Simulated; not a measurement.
# Gd (P6_3/mmc, 2 atoms in the cell): cost and accuracy of phonon frequencies

Which level is worth its cost for the vibrations of Gd (P6_3/mmc, 2 atoms in the cell)?

Program: an electronic-structure code. Level of theory: DFT PBE, scalar-relativistic, plane waves, norm-conserving pseudopotentials, 4f in core, in the first sound run; inputs show where later runs differ. Results are calculated unless marked as measured.

Most raw output is cut from this account.

## (1) The structure

It takes space group P6_3/mmc (No. 194, hexagonal). The conventional cell has a = 3.636 Å, b = 3.636 Å, c = 5.783 Å, α = 90.00°, β = 90.00°, γ = 120.00°. Nearest to Gd lie 12 Gd at 3.57 to 3.64 Å.

Structure file:

```cif
data_structure
_symmetry_space_group_name_H-M 'P6_3/mmc'
_symmetry_Int_Tables_number 194
_cell_length_a 3.6360
_cell_length_b 3.6360
_cell_length_c 5.7826
_cell_angle_alpha 90.000
_cell_angle_beta 90.000
_cell_angle_gamma 120.000
_cell_volume 66.21
loop_
_atom_site_label
_atom_site_type_symbol
_atom_site_symmetry_multiplicity
_atom_site_Wyckoff_symbol
_atom_site_fract_x
_atom_site_fract_y
_atom_site_fract_z
_atom_site_occupancy
Gd1 Gd 2 c 0.33333 0.66667 0.25000 1
```

## (2) Bringing the structure to rest

Harmonic phonons are second derivatives at a point where the forces vanish, and they are wanted at zero stress, so atoms and cell are relaxed first.

File input.yaml:

```yaml
crystal:
  lattice:
    - [3.636, 0.0, 0.0]
    - [-1.818, 3.1488683682, 0.0]
    - [0.0, 0.0, 5.7826]
  atoms:
    - { symbol: Gd, position: [0.3333333333, 0.6666666667, 0.25] }
    - { symbol: Gd, position: [0.6666666667, 0.3333333333, 0.75] }
kpoints:
  mp_grid: { grid: [15, 15, 8] }
hamiltonian:
  xc: pbe
  pseudopotentials:
    kind: nc
    paw: { Gd: "pseudopotentials/pbe/nc/lanthanide_3plus/Gd.nc.paw" }
scf:
  occupations: { method: gaussian, width: 0.1 }
output:
  forces: true
  stress: true
  eigenvalues: true
relax:
  adjacent_minimum: "off"
  f_tol: 0.005
  max_steps: 80
  cell: { stress_tol: 0.05 }
```

Run with:

```bash
> dft run input.yaml --threads 8 --pin off --max-ram 16384MiB --backend cpu --events-out ev --progress --plain --runs-dir out
```

Run time: 9 s. Hardware: 8 threads of Arm Neoverse V2, shared host; peak memory 0.56 GiB.

The files freeze the 4f shell of Gd into the core, so its moment is left out.

The steps of the relaxation:

```csv
step,energy less that of the first step (eV),largest force component (eV/Å),pressure (GPa),volume (Å³)
1,0.0000,0.0000,-0.51,66.21
2,-0.0022,0.0000,0.01,65.35
3,-0.0023,0.0000,0.03,65.33
4,-0.0023,0.0000,0.00,65.39
5*,-0.0023,0.0000,0.00,65.39
```

Relaxation steps marked * repeat the geometry before them on a plane-wave basis chosen anew for their cell, so energy and pressure can jump there.

The run keeps the 24 symmetry operations that it works with, so distortions that break them were not tested.

```csv
"conventional cell, symmetrised",before,after,change
a (Å),3.636,3.636,-0.0 %
b (Å),3.636,3.636,-0.0 %
c (Å),5.783,5.712,-1.2 %
volume (Å³/atom),33.10,32.69,-1.2 %
```

The relaxed structure:

```
Gd
1.0
     3.63571    0.00000    0.00000
    -1.81786    3.14862    0.00000
     0.00000    0.00000    5.71193
Gd
2
Direct
  0.33333 0.66667 0.25000
  0.66667 0.33333 0.75000
```

This step gave:

```
pressure          : 0.003806 GPa
volume per atom   : 32.69 Å³
gap on the k-mesh : 0 eV
```

In this step the volume went from 33.10 to 32.69 Å³/atom.

## (3) Relaxing to small forces for the phonons

Phonons need a cell at rest on their own settings, so the relaxation is repeated with tight tolerances on forces and stress on the k mesh and occupations of the first response run.

input.yaml, the sections that differ from step 2:

```yaml
crystal:
  lattice:
    - [3.635711774, 0.0, 0.0]
    - [-1.817855887, 3.1486187571, 0.0]
    - [0.0, 0.0, 5.7119259279]
  atoms:
    - { symbol: Gd, position: [0.3333333333, 0.6666666667, 0.25] }
    - { symbol: Gd, position: [0.6666666667, 0.3333333333, 0.75] }
scf:
  occupations: { method: methfessel_paxton, width: 0.2 }
relax:
  adjacent_minimum: "off"
  f_tol: 0.001
  max_steps: 60
  cell: { stress_tol: 0.01 }
# kpoints, hamiltonian, output: as in step 2
```

It took 6.7 s on 8 threads; peak memory 0.55 GiB.

Little changed from the start: no atom moved by 0.005 Å and no cell edge by 0.1 %.

Numbers from this step:

| Quantity | Value |
| --- | --- |
| pressure | -1.09e-4 GPa |
| volume per atom | 32.67 Å³ |

The forces vanish by symmetry and the pressure is 0.000 GPa, within the tolerances set. The cell now holds 32.67 Å³/atom.

## (4) Phonons at this level, level PBE, NC, 4f in core

Phonons at the base level, against which the other rungs are read.

input.yaml, the sections that differ from step 3:

```yaml
crystal:
  lattice:
    - [3.6337403537, 0.0, 0.0]
    - [-1.8168701768, 3.146911457, 0.0]
    - [0.0, 0.0, 5.714212718]
  atoms:
    - { symbol: Gd, position: [0.3333333333, 0.6666666667, 0.25] }
    - { symbol: Gd, position: [0.6666666667, 0.3333333333, 0.75] }
output:
  eigenvalues: true
phonons:
  method: dfpt
# kpoints, hamiltonian, scf: as in step 3
# relax: removed
```

The job ended after 16 s (8 threads; peak memory 2.1 GiB).

Numbers from this step:

- sum-rule residual before enforcement: 1.75e-4 eV/Å²
- point group: 6/mmm
- highest optical mode at the zone centre (no LO-TO term): 95.79 cm⁻¹
- lowest optical zone-centre mode: 59.4 cm⁻¹

Patterns of degenerate modes are one choice out of their space. Modes at Γ:

```csv
mode,frequency (cm⁻¹),symmetry
1,0.0,acoustic
2,0.0,acoustic
3,0.0,acoustic
4,59.4,E2g
5,59.4,E2g
6,95.8,B1g
```

Displacements in mode 5 (59.4 cm⁻¹), the largest set to 1:
```
Gd1  0.00  1.00  0.00
Gd2  0.00 -1.00  0.00
```

Displacements in mode 6 (95.8 cm⁻¹), the largest set to 1:
```
Gd1  0.00  0.00  1.00
Gd2  0.00  0.00 -1.00
```

Acoustic zeros apart, the lowest mode solved is real, 59.4 cm⁻¹.

## (5) Relaxation at the next level

A dispersion correction is added, which pulls weakly bound parts together and so changes the cell and the soft modes. The cell is relaxed at this level first, starting from the base cell; the level goes from PBE, NC, 4f in core to PBE+D3(BJ), NC, 4f in core.

This step: DFT PBE+D3(BJ), scalar-relativistic, plane waves, norm-conserving pseudopotentials, 4f in core.

input.yaml, as its differences from that of step 4:

```diff
@@ -12,2 +12,3 @@
   xc: pbe
+  dispersion: d3bj
   pseudopotentials:
@@ -18,4 +19,9 @@
 output:
+  forces: true
+  stress: true
   eigenvalues: true
-phonons:
-  method: dfpt
+relax:
+  adjacent_minimum: "off"
+  f_tol: 0.001
+  max_steps: 60
+  cell: { stress_tol: 0.01 }
```

Elapsed: 10 s, on 8 threads; peak memory 0.55 GiB.

The steps of the relaxation:

```csv
step,energy less that of the first step (eV),largest force component (eV/Å),pressure (GPa),volume (Å³)
1,0.0000,0.0000,-2.26,65.34
2,-0.0285,0.0000,-0.13,61.65
3,-0.0290,0.0000,0.01,61.42
4,-0.0290,0.0000,0.01,61.40
5,-0.0290,0.0000,0.00,61.41
6*,-0.0290,0.0000,0.00,61.41
```

Relaxation steps marked * repeat the geometry before them on a plane-wave basis chosen anew for their cell, so energy and pressure can jump there.

The run keeps the 24 symmetry operations that it works with, so distortions that break them were not tested.

```csv
"conventional cell, symmetrised",before,after,change
a (Å),3.634,3.550,-2.3 %
b (Å),3.634,3.550,-2.3 %
c (Å),5.714,5.627,-1.5 %
volume (Å³/atom),32.67,30.70,-6.0 %
```

Final coordinates:

```xyz
2
Lattice="3.5498 0.0000 0.0000 -1.7749 3.0742 0.0000 0.0000 0.0000 5.6269" Properties=species:S:1:pos:R:3 pbc="T T T"
Gd    0.0000    2.0495    1.4067
Gd    1.7749    1.0247    4.2202
```

Numbers from this step:

* pressure: 0.001705 GPa
* volume per atom: 30.70 Å³

The volume is 30.70 Å³/atom, -6.0 % against the base level.

The cell shrank by 6.0 % in volume.

## (6) Phonons at this level, level PBE+D3(BJ), NC, 4f in core, dispersion d3bj

Phonons at this level's own cell.

input.yaml, the sections that differ from step 5:

```yaml
crystal:
  lattice:
    - [3.5498178372, 0.0, 0.0]
    - [-1.7749089186, 3.0742324258, 0.0]
    - [0.0, 0.0, 5.626938103]
  atoms:
    - { symbol: Gd, position: [0.3333333333, 0.6666666667, 0.25] }
    - { symbol: Gd, position: [0.6666666667, 0.3333333333, 0.75] }
output:
  eigenvalues: true
phonons:
  method: dfpt
# kpoints, hamiltonian, scf: as in step 5
# relax: removed
```

The job ended after 16 s (8 threads; peak memory 2 GiB).

This step gave:

```
sum-rule residual before enforcement                    : 8.60e-5 eV/Å²
highest optical mode at the zone centre (no LO-TO term) : 101.2 cm⁻¹
lowest optical zone-centre mode                         : 57 cm⁻¹
```

Patterns of degenerate modes are one choice out of their space. Modes at Γ:

```csv
mode,frequency (cm⁻¹),symmetry
1,0.0,acoustic
2,0.0,acoustic
3,0.0,acoustic
4,57.0,E2g
5,57.0,E2g
6,101.2,B1g
```

The highest optical mode at the zone centre (no LO-TO term) is 101.2 cm⁻¹, +5.4 cm⁻¹ against the base run, at a volume -6.0 % from the base. Acoustic zeros apart, the lowest mode solved is real, 57.0 cm⁻¹.

## (7) What came out

| Property | Result |
| --- | --- |
| highest optical mode at the zone centre (no LO-TO term), PBE, NC, 4f in core | 95.8 cm⁻¹ |
| highest optical mode at the zone centre (no LO-TO term), PBE+D3(BJ), NC, 4f in core | 101 cm⁻¹ |

**Reading.** Across the rungs the highest optical mode at the zone centre (no LO-TO term) spans 96 cm⁻¹ (PBE, NC, 4f in core) to 101 cm⁻¹ (PBE+D3(BJ), NC, 4f in core), a spread of 5.6 % of the base value, while the cell spans 30.70 (PBE+D3(BJ), NC, 4f in core) to 32.67 Å³/atom (PBE, NC, 4f in core). The phonon runs cost from 2 min (PBE, NC, 4f in core) to 2 min (PBE+D3(BJ), NC, 4f in core) of CPU time. The lowest optical mode at Γ spans 57 cm⁻¹ (PBE+D3(BJ), NC, 4f in core) to 59 cm⁻¹ (PBE, NC, 4f in core). With no gap, or one that is small against the smearing, the frequencies hang on the k mesh and the smearing, most of all near Kohn anomalies. The 4f electrons are frozen in the core as for a trivalent ion. Spin-orbit coupling is left out, which can matter for the heavy elements here. In the phonons the program treats the change of the C6 weights of the dispersion term with coordination only in part. These are harmonic frequencies at zero temperature: anharmonic shifts, linewidths and thermal expansion are left out.

[Logs are printed without paths, hosts, clocks, repeated set-up lines and the standing remarks that a program may print on its own settings, such as how far it seeks lower states.]

[Hosts, paths, dates, database ids (printed as entryN), source tags and the programs' standing remarks are cut or masked in the printed files.]
